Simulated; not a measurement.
## ZnO (P6_3mc): Na_Zn, q = 0

One charge state (0) of a substitutional impurity in ZnO (P6_3mc), run in a cell of 72 host atoms with 1 Zn taken out and 1 Na put in.

Main program and level: unnamed code; plane-wave PAW DFT, r2SCAN; relaxation and single points of a defect supercell.

## Step 1: Set-up

The cell holds 72 atoms: 35 Zn, 36 O and 1 Na. Cell: a = 9.705 Å, b = 9.705 Å, c = 10.424 Å, α = 90.0°, β = 90.0°, γ = 120.0°. It derives from ZnO (space group P6_3mc). Nearest the centre at fractional (0.444, 0.556, 0.500): Na38 at 0.00 Å, O11 at 1.97 Å, O43 at 1.97 Å, O35 at 1.97 Å, O40 at 1.98 Å, Zn9 at 3.21 Å, Zn41 at 3.21 Å, Zn13 at 3.21 Å.

The host's dielectric constants go in as inputs: (5.30, 5.30, 5.34) for the electrons alone, (10.07, 10.07, 10.93) with the ions, from a response run on this crystal (DFPT, PBEsol) at that run's own cell.

The cell's shortest repeat is 9.7 Å.

The run is spin-polarised, with the moment locked to 1 μB.

## Step 2: Relaxation, r2SCAN

Each atom starts 0.05 Å or so off its site in a random direction: a symmetric start keeps its symmetry, and would miss off-centre moves and Jahn–Teller distortions. Forces are taken at one point at (¼, ¼, ¼). The electron count is odd, so at least one spin is unpaired; this run locks the moment at 1 μB.

File q0_M1.relax/input.yaml:

```yaml
crystal:
  lattice:
    - [9.70468648, 0.0, 0.0]
    - [-4.85234324, 8.40450503, 0.0]
    - [0.0, 0.0, 10.424417]
  atoms:
    - { symbol: Zn, position: [0.22222222, 0.11111111, 0.25020876] }
    - { symbol: Zn, position: [0.11111111, 0.22222222, 0.00020876] }
    - { symbol: O, position: [0.22222222, 0.11111111, 0.43994624] }
    - { symbol: O, position: [0.11111111, 0.22222222, 0.18994624] }
    - { symbol: Zn, position: [0.22222222, 0.11111111, 0.75020876] }
    - { symbol: Zn, position: [0.11111111, 0.22222222, 0.50020876] }
    - { symbol: O, position: [0.22222222, 0.11111111, 0.93994624] }
    - { symbol: O, position: [0.11111111, 0.22222222, 0.68994624] }
    - { symbol: Zn, position: [0.22222222, 0.44444444, 0.25020876] }
    - { symbol: Zn, position: [0.11111111, 0.55555556, 0.00020876] }
    - { symbol: O, position: [0.22222222, 0.44444444, 0.43994624] }
    - { symbol: O, position: [0.11111111, 0.55555556, 0.18994624] }
    - { symbol: Zn, position: [0.22222222, 0.44444444, 0.75020876] }
    - { symbol: Zn, position: [0.11111111, 0.55555556, 0.50020876] }
    - { symbol: O, position: [0.22222222, 0.44444444, 0.93994624] }
    - { symbol: O, position: [0.11111111, 0.55555556, 0.68994624] }
    - { symbol: Zn, position: [0.22222222, 0.77777778, 0.25020876] }
    - { symbol: Zn, position: [0.11111111, 0.88888889, 0.00020876] }
    - { symbol: O, position: [0.22222222, 0.77777778, 0.43994624] }
    - { symbol: O, position: [0.11111111, 0.88888889, 0.18994624] }
    - { symbol: Zn, position: [0.22222222, 0.77777778, 0.75020876] }
    - { symbol: Zn, position: [0.11111111, 0.88888889, 0.50020876] }
    - { symbol: O, position: [0.22222222, 0.77777778, 0.93994624] }
    - { symbol: O, position: [0.11111111, 0.88888889, 0.68994624] }
    - { symbol: Zn, position: [0.55555556, 0.11111111, 0.25020876] }
    - { symbol: Zn, position: [0.44444444, 0.22222222, 0.00020876] }
    - { symbol: O, position: [0.55555556, 0.11111111, 0.43994624] }
    - { symbol: O, position: [0.44444444, 0.22222222, 0.18994624] }
    - { symbol: Zn, position: [0.55555556, 0.11111111, 0.75020876] }
    - { symbol: Zn, position: [0.44444444, 0.22222222, 0.50020876] }
    - { symbol: O, position: [0.55555556, 0.11111111, 0.93994624] }
    - { symbol: O, position: [0.44444444, 0.22222222, 0.68994624] }
    - { symbol: Zn, position: [0.55555556, 0.44444444, 0.25020876] }
    - { symbol: Zn, position: [0.44444444, 0.55555556, 0.00020876] }
    - { symbol: O, position: [0.55555556, 0.44444444, 0.43994624] }
    - { symbol: O, position: [0.44444444, 0.55555556, 0.18994624] }
    - { symbol: Zn, position: [0.55555556, 0.44444444, 0.75020876] }
    - { symbol: Na, position: [0.44444444, 0.55555556, 0.50020876] }
    - { symbol: O, position: [0.55555556, 0.44444444, 0.93994624] }
    - { symbol: O, position: [0.44444444, 0.55555556, 0.68994624] }
    - { symbol: Zn, position: [0.55555556, 0.77777778, 0.25020876] }
    - { symbol: Zn, position: [0.44444444, 0.88888889, 0.00020876] }
    - { symbol: O, position: [0.55555556, 0.77777778, 0.43994624] }
    - { symbol: O, position: [0.44444444, 0.88888889, 0.18994624] }
    - { symbol: Zn, position: [0.55555556, 0.77777778, 0.75020876] }
    - { symbol: Zn, position: [0.44444444, 0.88888889, 0.50020876] }
    - { symbol: O, position: [0.55555556, 0.77777778, 0.93994624] }
    - { symbol: O, position: [0.44444444, 0.88888889, 0.68994624] }
    - { symbol: Zn, position: [0.88888889, 0.11111111, 0.25020876] }
    - { symbol: Zn, position: [0.77777778, 0.22222222, 0.00020876] }
    - { symbol: O, position: [0.88888889, 0.11111111, 0.43994624] }
    - { symbol: O, position: [0.77777778, 0.22222222, 0.18994624] }
    - { symbol: Zn, position: [0.88888889, 0.11111111, 0.75020876] }
    - { symbol: Zn, position: [0.77777778, 0.22222222, 0.50020876] }
    - { symbol: O, position: [0.88888889, 0.11111111, 0.93994624] }
    - { symbol: O, position: [0.77777778, 0.22222222, 0.68994624] }
    - { symbol: Zn, position: [0.88888889, 0.44444444, 0.25020876] }
    - { symbol: Zn, position: [0.77777778, 0.55555556, 0.00020876] }
    - { symbol: O, position: [0.88888889, 0.44444444, 0.43994624] }
    - { symbol: O, position: [0.77777778, 0.55555556, 0.18994624] }
    - { symbol: Zn, position: [0.88888889, 0.44444444, 0.75020876] }
    - { symbol: Zn, position: [0.77777778, 0.55555556, 0.50020876] }
    - { symbol: O, position: [0.88888889, 0.44444444, 0.93994624] }
    - { symbol: O, position: [0.77777778, 0.55555556, 0.68994624] }
    - { symbol: Zn, position: [0.88888889, 0.77777778, 0.25020876] }
    - { symbol: Zn, position: [0.77777778, 0.88888889, 0.00020876] }
    - { symbol: O, position: [0.88888889, 0.77777778, 0.43994624] }
    - { symbol: O, position: [0.77777778, 0.88888889, 0.18994624] }
    - { symbol: Zn, position: [0.88888889, 0.77777778, 0.75020876] }
    - { symbol: Zn, position: [0.77777778, 0.88888889, 0.50020876] }
    - { symbol: O, position: [0.88888889, 0.77777778, 0.93994624] }
    - { symbol: O, position: [0.77777778, 0.88888889, 0.68994624] }
  host:
    repeats: [3, 3, 2]
    atoms:
      - { symbol: Zn, position: [0.66666667, 0.33333333, 0.50041752] }
      - { symbol: Zn, position: [0.33333333, 0.66666667, 0.00041752] }
      - { symbol: O, position: [0.66666667, 0.33333333, 0.87989248] }
      - { symbol: O, position: [0.33333333, 0.66666667, 0.37989248] }
basis:
  ecutwfc: 500
  xc_grid: 2
hamiltonian:
  xc: r2scan
  pseudopotentials: { kind: paw, paw: { folder: soft_1 } }
kpoints:
  mp_grid: { grid: [1, 1, 1], shift: [0.25, 0.25, 0.25] }
magnetization:
  spin_polarized: true
  initial_magnetization: 1
  spin_locking: { lock_magnetization: hard }
scf:
  occupations: { method: fixed }
  max_iter: 100
output:
  forces: true
  charged_corrections:
    epsilon: [5.3, 5.3, 5.34]
    static_epsilon: [10.07, 10.07, 10.93]
    defect_position: [0.444444, 0.555556, 0.500209]
relax:
  f_tol: 0.02
  max_steps: 80
  random_displacement: { amplitude: 0.05, seed: 7920 }
checkpoint:
  write: "../q0_M1.relax.run"
  compress: false
  write_wavefunctions: true
  write_every: 100000
```

Run with:

```sh
> dft run input.yaml --threads 8 --pin off --max-ram 15073MiB --backend cpu --events-out ev --progress --plain --runs-dir out
```

Numbers of over 12 decimals in the logs are rounded to 6 here.

Log:

```text
[... repeated set-up lines and file paths are left out, and long positions are rounded to six places ...]
Warning: This run holds its total moment fixed (magnetization.spin_locking.lock_magnetization: hard) and mixes its density by anderson or broyden (scf.mixing.algorithm, typed or taken by auto). [...]
Engine: dft, aarch64-unknown-linux-gnu
Pseudopotentials: kind: paw
Pseudopotential: Zn, paw, valence charge 12, recommended cutoff 500 eV (meta_gga), soft_1/Zn.paw
Pseudopotential: O, paw, valence charge 6, recommended cutoff 500 eV (meta_gga), soft_1/O.paw
Pseudopotential: Na, paw, valence charge 9, recommended cutoff 500 eV (meta_gga), soft_1/Na.paw
Functional definition: r2SCAN
  parameter k0 = 0.174
  parameter k1 = 0.065
  parameter a1 = 4.9479
  exchange = r2scan_x(k0 = k0, k1 = k1, a1 = a1)
  correlation = r2scan_c
Crystal: 72 atoms, lattice volume = 850.248 Å³
Basis set: ecut = 500 eV, 21561 PW (Γ), exchange–correlation on 144×144×160 points (8 copies of the dense FFT grid, shifted against one another)
Bands: 395, of which v1, the nominal top of the filled ones, is band 323 counted from 1 (322 counted from 0)
Symmetry: 1 space group operations
k-points: 1
Non-local potential: Zn, projectors of the file, l = 0: 2, l = 1: 2, l = 2: 3, l = 3: 1
Non-local potential: O, projectors of the file, l = 0: 2, l = 1: 2, l = 2: 1
Non-local potential: Na, projectors of the file, l = 0: 3, l = 1: 2, l = 2: 1
PAW form: soft (Blöchl's): semilocal exchange-correlation on the pseudo side does not see the compensation charge
PAW frozen core: Zn, regenerated for the run's functional (the file was generated under x = pbe(κ = 0.804, μ = 0.219515), c = pbe(β = 0.066725))
PAW frozen core: O, regenerated for the run's functional (the file was generated under x = pbe(κ = 0.804, μ = 0.219515), c = pbe(β = 0.066725))
PAW frozen core: Na, regenerated for the run's functional (the file was generated under x = pbe(κ = 0.804, μ = 0.219515), c = pbe(β = 0.066725))
PAW one-centre angular grid: Zn, 590 points (default); XC on 160 Gauss nodes
PAW one-centre angular grid: O, 302 points (default); XC on 160 Gauss nodes
PAW one-centre angular grid: Na, 302 points (default); XC on 317 of its mesh's 2451 points in the sphere
Initial density: superposition of atomic densities (chi_scale 0.1, normalization cell, long waves kept (reshape's long-wave potential 0.05 eV rms))
Starting moments: Σ|m| = 1 μB on 72 of 72 sites
Initial wavefunctions: pseudopotential atomic-orbital guess
Functional: x = r2scan, c = r2scan; τ floored in thin density (d = 2e-4 eV/Å³)
SCF iter   1: F=—  HF=-138396.200636 eV  |F-HF|=—  |Δ(HF+E_count)|=         —  Δρ=6.28e-2 (↑6.13e-2 ↓6.28e-2)  dr2=7.21e1  dr2_τ=4.00e-1  dr2_m=2.94e-2  M=1.000 μB ∫|m|=1.056 μB  β_m=1.20  ethr=3.10e-3  ⟨swp⟩=5.0  Hψ=2874  notcnv=0  defer=138
preconditioner: auto → Resta (q_TF=auto, 2.606 Å⁻¹)  ε∞=5.6  [insulator: Δε(μ)=0.026 eV  Ē_g=15.005 eV  n_scr=242 (ndim 8)  ℏωp=32.3 eV  f_vac=0.000  ε∞_Penn≈5.6]
spin=Collinear: Resta preconditioning applied to the charge; magnetization (m = ρ↑ − ρ↓) channel mixes plain (no charge-response kernel on spin).
SCF iter   2: F=—  HF=-138380.599052 eV  |F-HF|=—  |Δ(HF+E_count)|=    1.56e1  Δρ=3.32e-2 (↑3.32e-2 ↓3.25e-2)  dr2=2.35e1  dr2_τ=9.61e-2  dr2_m=6.30e-3  M=1.000 μB ∫|m|=1.197 μB  β_m=1.20  ethr=3.10e-3  ⟨swp⟩=2.0  Hψ=1511  notcnv=0  defer=139  κ⁻¹=1.0e0(r=1)
SCF iter   3: F=—  HF=-138377.697356 eV  |F-HF|=—  |Δ(HF+E_count)|=    2.90e0  Δρ=9.61e-3 (↑9.18e-3 ↓9.61e-3)  dr2=3.19e0  dr2_τ=1.74e-2  dr2_m=6.45e-3  M=1.000 μB ∫|m|=1.255 μB  β_m=1.20  ethr=3.10e-3  ⟨swp⟩=2.0  Hψ=1511  notcnv=0  defer=139  κ⁻¹=1.8e-2(r=2)
SCF iter   4: F=—  HF=-138377.151791 eV  |F-HF|=—  |Δ(HF+E_count)|=   5.46e-1  Δρ=4.59e-3 (↑4.56e-3 ↓4.59e-3)  dr2=6.28e-1  dr2_τ=7.88e-3  dr2_m=4.55e-3  M=1.000 μB ∫|m|=1.230 μB  β_m=1.20  ethr=4.94e-4  ⟨swp⟩=2.0  Hψ=1306  notcnv=0  defer=140  κ⁻¹=1.0e-2(r=3)
SCF iter   5: F=—  HF=-138377.437547 eV  |F-HF|=—  |Δ(HF+E_count)|=   2.86e-1  Δρ=3.90e-3 (↑3.90e-3 ↓3.89e-3)  dr2=2.52e-1  dr2_τ=2.01e-3  dr2_m=6.18e-4  M=1.000 μB ∫|m|=1.241 μB  β_m=1.20  ethr=9.74e-5  ⟨swp⟩=2.0  Hψ=1305  notcnv=0  defer=141  κ⁻¹=1.4e-3(r=4)
SCF iter   6: F=—  HF=-138377.533150 eV  |F-HF|=—  |Δ(HF+E_count)|=   9.56e-2  Δρ=1.86e-3 (↑1.66e-3 ↓1.86e-3)  dr2=6.65e-2  dr2_τ=5.89e-4  dr2_m=1.01e-3  M=1.000 μB ∫|m|=1.243 μB  β_m=1.20  ethr=3.90e-5  ⟨swp⟩=2.0  Hψ=1307  notcnv=0  defer=141  κ⁻¹=7.9e-4(r=5)
SCF iter   7: F=—  HF=-138377.516957 eV  |F-HF|=—  |Δ(HF+E_count)|=   1.62e-2  Δρ=7.13e-4 (↑6.75e-4 ↓7.13e-4)  dr2=1.15e-2  dr2_τ=1.18e-4  dr2_m=2.71e-4  M=1.000 μB ∫|m|=1.243 μB  β_m=1.20  ethr=1.03e-5  ⟨swp⟩=2.5  Hψ=1308  notcnv=0  defer=141  κ⁻¹=1.6e-4(r=6)
SCF iter   8: F=—  HF=-138377.511390 eV  |F-HF|=—  |Δ(HF+E_count)|=   5.57e-3  Δρ=4.47e-4 (↑4.29e-4 ↓4.47e-4)  dr2=3.00e-3  dr2_τ=5.10e-5  dr2_m=1.25e-4  M=1.000 μB ∫|m|=1.243 μB  β_m=1.20  ethr=1.78e-6  ⟨swp⟩=2.0  Hψ=1307  notcnv=0  defer=141  κ⁻¹=1.1e-4(r=7)
SCF iter   9: F=—  HF=-138377.515308 eV  |F-HF|=—  |Δ(HF+E_count)|=   3.92e-3  Δρ=3.81e-4 (↑3.57e-4 ↓3.81e-4)  dr2=1.73e-3  dr2_τ=1.92e-5  dr2_m=1.59e-5  M=1.000 μB ∫|m|=1.242 μB  β_m=1.20  ethr=4.65e-7  ⟨swp⟩=2.0  Hψ=1436  notcnv=0  defer=132  κ⁻¹=1.4e-5(r=8)
[...]
relax step   2: F+E_penalty+E_count = -138378.54707972 eV  Δ(F+E_penalty+E_count) = -1.025e0 eV  max|allowed force component| = 1.461e0 eV/Å  Δτ_max = 0.0711 Å  (9 SCF iters, dr2 threshold 1.00e-4 eV, accepted)
relax step   3: F+E_penalty+E_count = -138379.23593845 eV  Δ(F+E_penalty+E_count) = -6.889e-1 eV  max|allowed force component| = 9.592e-2 eV/Å  Δτ_max = 0.1288 Å  (9 SCF iters, dr2 threshold 1.00e-4 eV, accepted)
relax step   4: F+E_penalty+E_count = -138379.24060123 eV  Δ(F+E_penalty+E_count) = -4.663e-3 eV  max|allowed force component| = 2.514e-2 eV/Å  Δτ_max = 0.0145 Å  (9 SCF iters, dr2 threshold 5.75e-7 eV, accepted)
[...]
relax step   5: F+E_penalty+E_count = -138379.24102221 eV  Δ(F+E_penalty+E_count) = -4.210e-4 eV  max|allowed force component| = 8.391e-3 eV/Å  Δτ_max = 0.0025 Å  (9 SCF iters, accepted)
NSCF: frozen V_eff on 1 k-points
the band table was solved once a step of the walk had ended and its energy, with any forces and stress, was formed, with the checks that follow a solve (3068 applications of the Hamiltonian). They found nothing against the state; [...]
iter 1 solved again at ethr=1.19e-12 eV; its pass at ethr=3.10e-3 eV (dr2=7.70e-9 eV) is discarded
SCF iter   1: F=—  HF=-138379.241022 eV  |F-HF|=—  |Δ(HF+E_count)|=         —  Δρ=6.93e-7 (↑6.28e-7 ↓6.93e-7)  dr2=7.56e-9  dr2_τ=1.09e-10  dr2_m=1.55e-10  M=1.000 μB ∫|m|=1.241 μB  β_m=1.20  ethr=1.19e-12  ⟨swp⟩=2.0  Hψ=2830  notcnv=0
SCF iter   2: F=-138379.241022 eV  HF=-138379.241022 eV  |F-HF|=6.61e-9  |Δ(HF+E_count)|=   6.98e-9  Δρ=4.85e-7 (↑4.85e-7 ↓4.83e-7)  dr2=4.48e-9  dr2_τ=4.80e-11  dr2_m=7.88e-12  M=1.000 μB ∫|m|=1.241 μB  ethr=1.17e-12  ⟨swp⟩=2.0  Hψ=1443  notcnv=0
SCF 6 converged in 2 iterations: F = -138379.241022 eV  dr2 = 4.48e-9
NSCF: frozen V_eff on 1 k-points
the band table was solved once a step of the walk had ended and its energy, with any forces and stress, was formed, with the checks that follow a solve (2222 applications of the Hamiltonian). They found nothing against the state; [...]
SCF converged after 2 iterations
Stability not checked: this state was not tested for a lower state beside it, because the mixer in use, unlike msr1, does not test its closes by its own steps (another_mixer; see scf.mixing.algorithm and scf.lower_state_search)
Magnetization: 1.0000 μB (323.0000 up, 322.0000 down)
Absolute magnetization: 1.2451 μB (∫|ρ↑−ρ↓|, with the PAW one-centre terms)
Spin contamination: 0.0013 ħ² per cell (⟨S²⟩ above its minimum at these occupations)
Per-site moments (μB) at R_I (Å): [(0.00461447, 0.809769), (0.00314708, 0.808477), (0.023152, 0.811024), [... 69 left out ...]
Free energy (F): -138379.241022 eV
Harris-Foulkes:  -138379.241022 eV  (|F-HF|=6.61e-9)
Internal energy: -138379.241022 eV  (E = F + TS)
E sigma→0 (E₀):  -138379.241022 eV
Fermi energy:    6.564916 (↑ 6.562620, ↓ 6.564916) eV
--- Per-component energies (eV) ---
  E_band       = 581.673743
  E_kinetic    = 11309.478836
  E_local      = -79727.480645  (includes V_loc(G=0)·N_el)
  E_nonlocal   = 31254.370851
  E_hartree    = 30017.869190
  E_xc         = -5012.888821
  E_vxc        = -5491.823102  (∫ρ·V_xc dr)
  E_paw        = -73377.473419  (= ΣΔE_a)
  E_vpaw       = -17124.452473  (= ΣTr[D̂ρ^β])
  E_aug_tail   = 0.011635  (compensation charges beyond the density's cutoff)
  E_vtau       = 325.830547  (kinetic-family band-sum trace: ∫τ·v_τ [+ j·A + Jᵃ·Aᵃ] dr)
  E_ewald      = -52835.560912
  E_core_change = -7.567738  (= ΣΔE_core)
  E_smearing   = -0.000000  (= −TS)
  E_closure    = -0.000000  (closes the sum)
  Σ components = -138379.241022   (vs F -138379.241022, Δ=0.00e0)
--- Forces (eV/Å), atoms counted from 1 ---
  atom   1  Zn    -0.00040493     0.00242983    -0.00019382
  atom   2  Zn     0.00116146    -0.00219622    -0.00373797
  [... 6 atoms left out ...]
  atom   9  Zn    -0.00187091     0.00091461    -0.00466868
  [... 1 atom left out ...]
  atom  11  O      0.00337375     0.00031666     0.00093372
  [... 1 atom left out ...]
  atom  13  Zn     0.00385115     0.00038372    -0.00093290
  [... 19 atoms left out ...]
  atom  33  Zn    -0.00117224    -0.00031003    -0.00564097
  [... 1 atom left out ...]
  atom  35  O      0.00119953     0.00288134     0.00444731
  [... 2 atoms left out ...]
  atom  38  Na     0.00110951    -0.00457099    -0.00198084
  [... 1 atom left out ...]
  atom  40  O     -0.00040524     0.00251622    -0.00622761
  atom  41  Zn    -0.00037129    -0.00199847    -0.00228386
  [... 1 atom left out ...]
  atom  43  O      0.00008876    -0.00063706     0.00186542
  [... 1 atom left out ...]
  atom  45  Zn     0.00053665     0.00197482     0.00007703
  [... 27 atoms left out ...]
  max |Σ_I F_I| component: 2.60e-2 eV/Å
--- Band table (eV) ---
  k-point 0 ↑: bands = ["-44.1643", "-14.6861", "-14.6823", "-14.6691", [... 387 left out ...] "17.6720", "17.6896", "17.7939", "17.8617"]
  k-point 0 ↓: bands = ["-44.1633", "-14.6810", "-14.6791", "-14.6677", [... 387 left out ...] "17.6729", "17.6912", "17.7991", "17.8647"]
--- Relaxed structure (5 steps of the walk, 5 accepted, 0 SCFs on fresh bases) ---
  F+E_penalty+E_count = -138379.24102221 eV   max|allowed force component| = 8.391e-3 eV/Å
  atoms:
    - { symbol: Zn, position: [0.222071, 0.111390, 0.250437] }
    - { symbol: Zn, position: [0.110040, 0.221343, -0.000342] }
    [... 6 atoms left out ...]
    - { symbol: Zn, position: [0.221085, 0.444203, 0.248274] }
    [... 1 atom left out ...]
    - { symbol: O, position: [0.200317, 0.434251, 0.432149] }
    [... 1 atom left out ...]
    - { symbol: Zn, position: [0.222068, 0.444214, 0.751731] }
    [... 19 atoms left out ...]
    - { symbol: Zn, position: [0.555904, 0.443747, 0.248156] }
    [... 1 atom left out ...]
    - { symbol: O, position: [0.566604, 0.432899, 0.432304] }
    [... 2 atoms left out ...]
    - { symbol: Na, position: [0.444520, 0.555809, 0.500165] }
    [... 1 atom left out ...]
    - { symbol: O, position: [0.444476, 0.555259, 0.710357] }
    - { symbol: Zn, position: [0.555964, 0.778975, 0.248139] }
    [... 1 atom left out ...]
    - { symbol: O, position: [0.566017, 0.799966, 0.432093] }
    [... 1 atom left out ...]
    - { symbol: Zn, position: [0.555601, 0.777543, 0.751686] }
    [... 27 atoms left out ...]
```

Run time: 4.9 min. Hardware: 8 threads of Arm Neoverse V1, shared host; peak memory 5.1 GiB; 37 min of CPU time.

Step by step:

```tsv
step	energy less that of the first step (eV)	largest force component (eV/Å)
1	0.0000	2.4790
2	-1.0253	1.4613
3	-1.7142	0.0959
4	-1.7188	0.0251
5	-1.7192	0.0084
```

The atoms that moved most (Å, from the sites as typed, ahead of the random displacement, the mean shift of all atoms taken out):

```tsv
atom	dx	dy	dz	length
O40	0.003	-0.003	0.216	0.216
O35	0.165	-0.098	-0.076	0.206
O43	-0.004	0.186	-0.078	0.202
O11	-0.161	-0.086	-0.078	0.199
O15	-0.021	-0.007	0.034	0.040
O47	-0.003	0.021	0.033	0.040
O39	0.016	-0.010	0.034	0.039
Zn34	-0.003	0.001	-0.031	0.031
```

The largest force component ends at 0.0084 eV/Å, within the tolerance of 0.02 eV/Å. The energy fell by 1.72 eV, counted from the randomly displaced start.

Neighbours of Na38 at the end:

```tsv
atom	distance (Å)
O43	2.171
O11	2.171
O35	2.177
O40	2.191
Zn45	3.217
Zn13	3.221
Zn37	3.224
Zn41	3.228
Zn9	3.228
Zn33	3.229
Zn70	3.232
Zn46	3.232
Zn6	3.233
Zn14	3.234
Zn62	3.237
Zn30	3.241
```

[end of part 1 of 2]

[Logs are printed without paths, hosts, clocks, repeated set-up lines and the standing remarks that a program may print on its own settings, such as how far it seeks lower states.]

[Hosts, paths, dates, database ids (printed as entryN), source tags and the programs' standing remarks are cut or masked in the printed files.]

[A defect's name tells the site on which it was built; relaxed atoms can leave that site.]

[For some hosts the program warned that the k-mesh of the response run may be too coarse for force constants and the static dielectric constant; such warnings are not shown here.]
